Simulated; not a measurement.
# Bands by layer and vacuum level of bilayer T-TiBr2

Aim: the bands that angle-resolved photoemission would see on bilayer T-TiBr2, and the vacuum level.

Program: an electronic-structure code. Level of theory: DFT, r2SCAN, plane-wave PAW, default files, scalar-relativistic, in the first sound run; inputs show where later runs differ. Results are calculated unless marked as measured.

Most raw output is cut from this account.

The database entry behind the starting cell has ideal inner coordinates that were not refined, so it need not match the best structure at ambient conditions.

## Step 1: Starting point

It takes space group P-3m1 (No. 164, trigonal). Conventional cell: a = 3.629 Å, b = 3.629 Å, c = 6.492 Å, α = 90.00°, β = 90.00°, γ = 120.00°. Nearest to Br lie 3 Ti at 2.65 Å. Nearest to Ti lie 6 Br at 2.65 Å. Farther neighbours and most contacts between anions are not listed.

As a file:

```cif
data_structure
_symmetry_space_group_name_H-M 'P 1'
_symmetry_Int_Tables_number 1
_cell_length_a 3.6290
_cell_length_b 3.6290
_cell_length_c 6.4920
_cell_angle_alpha 90.000
_cell_angle_beta 90.000
_cell_angle_gamma 120.000
_cell_volume 74.04
loop_
_atom_site_label
_atom_site_type_symbol
_atom_site_fract_x
_atom_site_fract_y
_atom_site_fract_z
_atom_site_occupancy
Br1 Br 0.66667 0.33333 0.75000 1
Br2 Br 0.33333 0.66667 0.25000 1
Ti3 Ti 0.00000 0.00000 0.00000 1
```

## Step 2: The crystal that the slab is cut from

The crystal itself, as given and without relaxation, is the reference for what the surface changes.

Input file input.yaml:

```yaml
crystal:
  lattice:
    - [3.629, 0.0, 0.0]
    - [-1.8145, 3.1428061903, 0.0]
    - [0.0, 0.0, 6.492]
  atoms:
    - { symbol: Br, position: [0.6666666667, 0.3333333333, 0.75] }
    - { symbol: Br, position: [0.3333333333, 0.6666666667, 0.25] }
    - { symbol: Ti, position: [0.0, 0.0, 0.0] }
kpoints:
  mp_grid: { grid: [12, 12, 4] }
scf:
  occupations: { method: fermi_dirac, width: 0.02 }
  n_extra_bands: 12
hamiltonian:
  xc: r2scan
  pseudopotentials: { kind: paw }
output:
  forces: true
  stress: true
  efg: { contact_densities: true }
  dos:
    projected: true
    de: 0.05
    e_range: [-30, 12]
    nscf_kmesh: { grid: [12, 12, 6] }
```

On the command line:

```console
> dft run input.yaml --threads 4 --pin off --max-ram 8192MiB --backend cpu --events-out ev --progress --plain --runs-dir out
```

Wall time 6.9 s (4 threads of Arm Neoverse V2, shared host); peak memory 0.6 GiB; 24 s of CPU time.

This run has no spin polarisation, although Ti can carry a moment.

Numbers from this step:

| Item | Value |
| --- | --- |
| free energy | -8093.6199 eV |
| energy at zero smearing | -8093.6178 eV |
| smearing term TS | 0.004364 eV |
| Fermi energy | 8.054 eV |
| symmetry operations | 12 |
| pressure | -1.798 GPa |
| zero of energy | Fermi level |
| share of occupied states in no projected shell | 0.0086 of the occupied states in the window |
| DOS at the Fermi level | 2.949 states/eV/cell |

Simulated valence spectra by photon energy, shown to 13 eV, since a deeper line would dwarf them at some energies; the 100 % can be that line's tail at the edge; this run's widths, added to any smearing of the DOS itself: Gaussian 0.6 eV, Lorentzian 0.1 eV. Intensity against binding energy, zero at the Fermi level; values in % of the maximum within 13 eV:

```csv
binding energy (eV),21.2 eV,150 eV,1486.7 eV,8047.8 eV
-1,0.412,1.17,0.165,0.137
0,19.7,66.4,4.47,2.20
1,8.67,28.8,2.10,1.15
2,0.564,0.975,0.410,0.399
3,1.14,0.935,1.12,1.13
4,22.7,13.6,23.6,23.5
5,99.6,74.3,99.6,99.6
6,44.6,30.9,45.8,46.4
7,44.9,30.1,48.3,51.1
8,1.48,1.07,1.58,1.67
9,0.383,0.296,0.418,0.469
10,0.205,0.173,0.239,0.295
11,0.130,0.126,0.172,0.243
12,-,0.106,0.148,0.245
```

Maxima picked by a test of local sharpness, so broad peaks and shoulders can be missing; peaks within 0.45 eV of a curve's cut are left out. Valence peaks, by row:

```csv
photon energy (eV),binding energy (eV),height (% of the maximum within 13 eV),main shell,its share (%)
21.2,6.7,59.08,Br 4p,94.64
21.2,5,100,Br 4p,91.06
21.2,0.35,29.75,Ti 3d,91.11
150,17.5,73.25,Br 4s,86.97
150,6.7,38.47,Br 4p,66.09
150,5.05,74.65,Br 4p,55.26
150,0.35,100,Ti 3d,98.62
1487,17.55,123,Br 4s,98.53
1487,6.7,63.33,Br 4p,94.57
1487,5,100,Br 4p,97.53
1487,0.35,6.793,Ti 3d,55.93
8048,17.55,333.5,Br 4s,99.32
8048,6.7,66.58,Br 4p,89.32
8048,5,100,Br 4p,96.84
```

The spectra weight each projected shell by its atomic cross section (Dirac–Hartree–Slater) and angular factor, for linear light with the analyser at 54.7° from the polarisation. Broadening, on top of any smearing of the DOS itself: a Gaussian of 0.6 eV and a Lorentzian of 0.1 eV plus 0 times the binding energy (full widths), Fermi edge at 77 K. Curves are cut 10 eV under the photon energy, above any shell that the free atom's threshold puts out of reach, or at the lower edge of the window: 11.2 eV at 21.2 eV, 19.8 eV at 150 eV, 19.8 eV at 1486.7 eV and 19.8 eV at 8047.8 eV. Dipole terms alone, which is rough above 3 keV; no background, satellites or final-state effects.

Share of each shell in the spectrum's area (%), by photon energy:

```csv
shell,21.2 eV,150 eV,1486.7 eV,8047.8 eV
Br 4s,0.0,18.4,32.6,57.5
Br 4p,82.5,29.3,64.6,41.4
Ti 3d,17.4,51.5,1.9,0.1
```

At the Fermi level the DOS is 2.95 states/eV a cell, and on the broadened curves Ti 3d holds 91 % of the total there.

## Step 3: Relaxation

System of this step: TiBr2. The cell holds 6 atoms: 4 Br and 2 Ti. Cell: a = 3.629 Å, b = 3.629 Å, c = 24.738 Å, α = 90.0°, β = 90.0°, γ = 120.0°. It derives from TiBr2. How the cell was made: sheets cut from a layered crystal; 2 sheets. Regions: L1, 1 atom (1 Br); L2, 1 atom (1 Ti); L3, 1 atom (1 Br); rest, 3 atoms (2 Br and 1 Ti). Vacuum lies along c.

Levels and vacuum steps follow bond lengths, so the atoms are relaxed first. A dispersion term is on, which sets the spacing of the sheets.

Input file input.yaml:

```yaml
crystal:
  lattice:
    - [3.629, 0.0, 0.0]
    - [-1.8145, 3.14280619, 0.0]
    - [0.0, 0.0, 24.738]
  atoms:
    - { symbol: Br, position: [0.333333333, 0.666666667, 0.696822702] }
    - { symbol: Ti, position: [0.0, 0.0, 0.631215135], spin: -0.6 }
    - { symbol: Br, position: [0.666666667, 0.333333333, 0.565607567] }
    - { symbol: Br, position: [0.333333333, 0.666666667, 0.434392433] }
    - { symbol: Ti, position: [0.0, 0.0, 0.368784865], spin: 0.6 }
    - { symbol: Br, position: [0.666666667, 0.333333333, 0.303177298] }
magnetization:
  spin_polarized: true
kpoints:
  mp_grid: { grid: [6, 6, 1] }
scf:
  occupations: { method: fermi_dirac, width: 0.02 }
  n_extra_bands: 8
hamiltonian:
  xc: r2scan
  pseudopotentials: { kind: paw }
  dispersion: d3bj
output:
  forces: true
  write_potential: true
  volumetric_format: []
relax:
  f_tol: 0.03
  max_steps: 45
```

Elapsed: 41 s, on 4 threads; peak memory 1.2 GiB.

Step by step:

```csv
step,energy less that of the first step (eV),largest force component (eV/Å)
1,0.0000,0.0673
2,-0.0004,0.0505
3,-0.0009,0.0058
```

Forces are held to the 6 operations that the run works with; a distortion that breaks them can't arise in this run.

The atoms that moved most (Å):

```csv
atom,dx,dy,dz,length
Br1,0.000,0.000,0.029,0.029
Br6,0.000,0.000,-0.029,0.029
Ti2,0.000,0.000,0.019,0.019
Ti5,0.000,0.000,-0.019,0.019
Br4,0.000,0.000,-0.014,0.014
Br3,0.000,0.000,0.014,0.014
```

The relaxed structure:

```xyz
6
Lattice="3.6290 0.0000 0.0000 -1.8145 3.1428 0.0000 0.0000 0.0000 24.7380" Properties=species:S:1:pos:R:3
Br    0.0000    2.0952   17.2669
Ti    0.0000    0.0000   15.6344
Br    1.8145    1.0476   14.0061
Br    0.0000    2.0952   10.7318
Ti    0.0000    0.0000    9.1036
Br    1.8145    1.0476    7.4711
```

This step gave:

- free energy: -16188.8327 eV
- energy at zero smearing: -16188.8282 eV
- smearing term TS: 0.009130 eV
- Fermi energy: 2.225 eV
- absolute magnetization: 4.098 μB
- site moments: -0.01253, -1.533, -0.01289, 0.01289, 1.533, 0.01253 μB
- symmetry operations: 6
- work function, upper face: 3.962 eV
- work function, lower face: 3.962 eV

## Step 4: Bands by layer

The main run: bands along the zone's path, each state's share in the top and middle regions, the DOS and the planar potential.

Input file input.yaml:

```yaml
crystal:
  lattice:
    - [3.6289999998, 0.0, 0.0]
    - [-1.8144999999, 3.1428061902, 0.0]
    - [0.0, 0.0, 24.738]
  atoms:
    - { symbol: Br, position: [0.3333333333, 0.6666666667, 0.6979922461] }
    - { symbol: Ti, position: [0.0, 0.0, 0.6319997332], spin: -0.6 }
    - { symbol: Br, position: [0.6666666667, 0.3333333333, 0.5661785716] }
    - { symbol: Br, position: [0.3333333333, 0.6666666667, 0.4338202988] }
    - { symbol: Ti, position: [0.0, 0.0, 0.3680003989], spin: 0.6 }
    - { symbol: Br, position: [0.6666666667, 0.3333333333, 0.3020087513] }
magnetization:
  spin_polarized: true
kpoints:
  mp_grid: { grid: [12, 12, 1] }
scf:
  occupations: { method: fermi_dirac, width: 0.02 }
  n_extra_bands: 8
hamiltonian:
  xc: r2scan
  pseudopotentials: { kind: paw }
output:
  forces: true
  write_potential: true
  volumetric_format: []
  efg: { contact_densities: true }
  dos:
    projected: true
    de: 0.05
    e_range: [-30, 12]
    method: { smearing: { sigma: 0.12, scheme: gaussian } }
  eigenstates:
    kpoints:
      - [0.33333333, 0.33333333, 0.0]
      - [0.31666667, 0.31666667, 0.0]
      - [0.3, 0.3, 0.0]
      - [0.28333333, 0.28333333, 0.0]
      - [0.26666667, 0.26666667, 0.0]
      - [0.25, 0.25, 0.0]
      # [... 40 more points ...]
      - [0.36666667, 0.26666667, 0.0]
      - [0.35, 0.3, 0.0]
    e_range: [-8.0, 6.0]
    unfold:
      supercell_matrix: [[1, 0, 0], [0, 1, 0], [0, 0, 1]]
      layers:
        axis: 3
        edges: [0.141483, 0.401589, 0.450794, 0.549206, 0.598411, 0.858517]
```

Wall time 4 min (4 threads); peak memory 2.6 GiB.

This step gave:

```yaml
free_energy: -16188.0819 eV
energy_at_zero_smearing: -16188.0794 eV
smearing_term_ts: 0.005058 eV
fermi_energy: 2.299 eV
absolute_magnetization: 4.099 μB
site_moments: -0.01226, -1.534, -0.01260, 0.01260, 1.534, 0.01226 μB
share_of_occupied_states_in_no_projected_shell: 0.0069 of the occupied states in the window
dos_at_the_fermi_level: 3.625 states/eV/cell
work_function_upper_face: 3.884 eV
work_function_lower_face: 3.884 eV
```

A(k,E), total, spin up over k along the path and E. Zero: Fermi level.

Ten even steps from '_' (0.1 eV⁻¹) to '@' (9.1 eV⁻¹), each cell a mean:
```
##**==--------::--====------==++++======----::::::....::==##
__..--==++++++****************++==----..__________....::::__
__________............::::::::::::::..______________....____
______________________________________..::::------::..______
::::............____________________..::::--::::::::::::::::
----::..______....::..........::::::::::..__________....::--
____..::--------------==--==----::..__________________....__
______________________....................________....______
__________________________________________........__________
____________________________________________________________
____________________________________________________________
____________________________________________________________
__________________..--######==::..__________________________
______________::====++::..::========::..____________________
________..--++####@@##%%%%%%##@@%%******++======--..________
----==++##%%**==++----::::::----======++**##****##%%**------
####%%%%**----==--::::......::::::--::::::--++****##@@@@%%##
--==++--::--==--::______________::--==--::::..______..====--
%%**----==++==::..______________..::==++--::........::--**%%
--======--::::::::::::::::::::::::::::--====----------====--
__________________....::..::....________..::--------::..____
______________________________________________....__________
```
Columns: k along the path (Å⁻¹) from 0 to 2.73; rows upwards: E (eV) from -7.7 to 2.26.

A(k,E), total, spin dn over k along the path and E. Zero: Fermi level.

Ten even steps from '_' (0.1 eV⁻¹) to '@' (9.1 eV⁻¹), each cell a mean:
```
##**==--------::--====------==++++======----::::::....::==##
__..--==++++++****************++==----..__________....::::__
__________............::::::::::::::..______________....____
______________________________________..::::------::..______
::::............____________________..::::--::::::::::::::::
----::..______....::..........::::::::::..__________....::--
____..::--------------==--==----::..__________________....__
______________________....................________....______
__________________________________________........__________
____________________________________________________________
____________________________________________________________
____________________________________________________________
__________________..--######==::..__________________________
______________::====++::..::========::..____________________
________..--++####@@##%%%%%%##@@%%******++======--..________
----==++##%%**==++----::::::----======++**##****##%%**------
####%%%%**----==--::::......::::::--::::::--++****##@@@@%%##
--==++--::--==--::______________::--==--::::..______..====--
%%**----==++==::..______________..::==++--::........::--**%%
--======--::::::::::::::::::::::::::::--====----------====--
__________________....::..::....________..::--------::..____
______________________________________________....__________
```
Columns: k along the path (Å⁻¹) from 0 to 2.73; rows upwards: E (eV) from -7.7 to 2.26.

A(k,E), top over k along the path and E. Zero: Fermi level.

Ten even steps from '_' (0.0 eV⁻¹) to '@' (6.3 eV⁻¹), each cell a mean:
```
@@%%++==--==----==**++==--==++**##**++++====::::::::::--**@@
..::==**##**##%%%%%%%%%%%%%%%%##++==--::..________....::::..
__________......::::::::::::::::::::..______________::..____
____________________________________..::::--======--..______
::::::::::::::..__________________..::----==------------::::
++==--::..____..::::::......::::------::::..______....::--++
__..::--============++++++++====::..__________________::..__
____________________....::......::::::::..______..::::______
________________________________________....::::..__________
____________________________________________________________
____________________________________________________________
____________________________________________________________
__________________..--++**++--::____________________________
______________..--====......==------::..____________________
________..::++****##****####**##**++++++====------..________
::----==**##++--==::::::::::::::------==++++++++++##++----::
**######++::::--::::::......::::::--::..::--++++****@@%%##**
----==--::--==--..______________..--==--::::..______..------
##++----====--::..______________..::--==::....____....::++##
::--------::....::::::::::::::::::::::::------------------::
__________________..............________..::::::::::::..____
______________________________________________..____________
```
Columns: k along the path (Å⁻¹) from 0 to 2.73; rows upwards: E (eV) from -7.7 to 2.26.

A(k,E), middle over k along the path and E. Zero: Fermi level.

Ten even steps from '0' (0.01 eV⁻¹) to '9' (2.31 eV⁻¹), each cell a mean:
```
211111100110000111111100000011
001111111111111111100000000000
000000000000000000000000000000
000000000000000000000000000000
000000000000000000000000000000
000000000000000000000000000000
000000000000000000000000000000
000000000000000000000000000000
000000000000000000000000000000
000000000000000000000000000000
000000000000000000000000000000
000000000000000000000000000000
000000000124542100000000000000
000000013331113332110000000000
000013567766766776653322200000
456677533222222233457767786554
998753222222122222222467889999
234332221000000012223321111332
642245431100000012442110011246
333432333222222234334322222333
000000001233333310001222222100
000000000000000000000000000000
```
Columns: k along the path (Å⁻¹) from 0 to 2.73; rows upwards: E (eV) from -7.7 to 2.26.

Peaks of A(k,E) at the labelled points: for each region the eleven nearest the zero at most, each over 6 % of that point's highest, and the highest may be left out; weight and spread sum the levels within three half widths or 0.3 eV, so near peaks share levels. Peaks of the spectral function, the first 40 of 80 rows:

```csv
point,weight on,E (eV),A (1/eV),weight near the peak,rms spread of levels (eV)
K,total,-6.34,20.44,12,0.137
K,total,-6.16,21.43,10,0.11
K,total,-5.62,10.62,4,0.096
K,total,-5.42,11.5,8,0.191
K,total,-5.16,19.73,10,0.159
K,total,-5,19.35,8,0.087
K,total,-0.26,16.14,4,0.002
K,total,0.14,8.617,2,0
K,total,2.08,24.51,10,0.119
K,total,2.3,18.58,10,0.119
K,top,-6.32,5.761,3.42,0.139
K,top,-6.1,6.058,2.915,0.109
K,top,-5.62,3.221,1.113,0.096
K,top,-5.42,3.121,2.492,0.193
K,top,-5.16,6.585,3.079,0.149
K,top,-5,5.927,2.582,0.088
K,top,-0.26,7.396,1.833,0.002
K,top,0.14,3.947,0.917,0
K,top,2.08,10.94,4.492,0.119
K,top,2.3,8.413,4.492,0.119
K,middle,-6.36,2.154,1.083,0.126
K,middle,-6.16,1.934,0.895,0.105
K,middle,-5.6,1.005,0.363,0.096
K,middle,-5.42,1.231,1.073,0.178
K,middle,-5.16,3.452,1.67,0.137
K,middle,-5,3.646,1.482,0.085
K,middle,-0.26,0.412,0.103,0.002
K,middle,2.06,0.896,0.321,0.118
K,middle,2.3,0.513,0.321,0.118
Γ,total,-7.12,8.137,2,0
Γ,total,-6.6,8.238,2,0
Γ,total,-5.02,8.709,2,0
Γ,total,-4.46,21.59,10,0.076
Γ,total,-4.32,27.52,10,0.076
Γ,total,-3.4,28.93,8,0.027
Γ,total,-0.86,16.27,4,0
Γ,total,-0.44,8.627,2,0
Γ,total,1.28,8.754,2,0
Γ,total,1.8,31.51,8,0.012
Γ,top,-7.12,2.502,0.611,0
```

(Part 1 of 2 ends here.)

[Logs are printed without paths, hosts, clocks, repeated set-up lines and the standing remarks that a program may print on its own settings, such as how far it seeks lower states.]

[Hosts, paths, dates, database ids (printed as entryN), source tags and the programs' standing remarks are cut or masked in the printed files.]

[Maps of the electrostatic potential energy from the program leave out the sawtooth potential of an applied field or a dipole correction, so their vacuum need not be flat; work functions include it.]
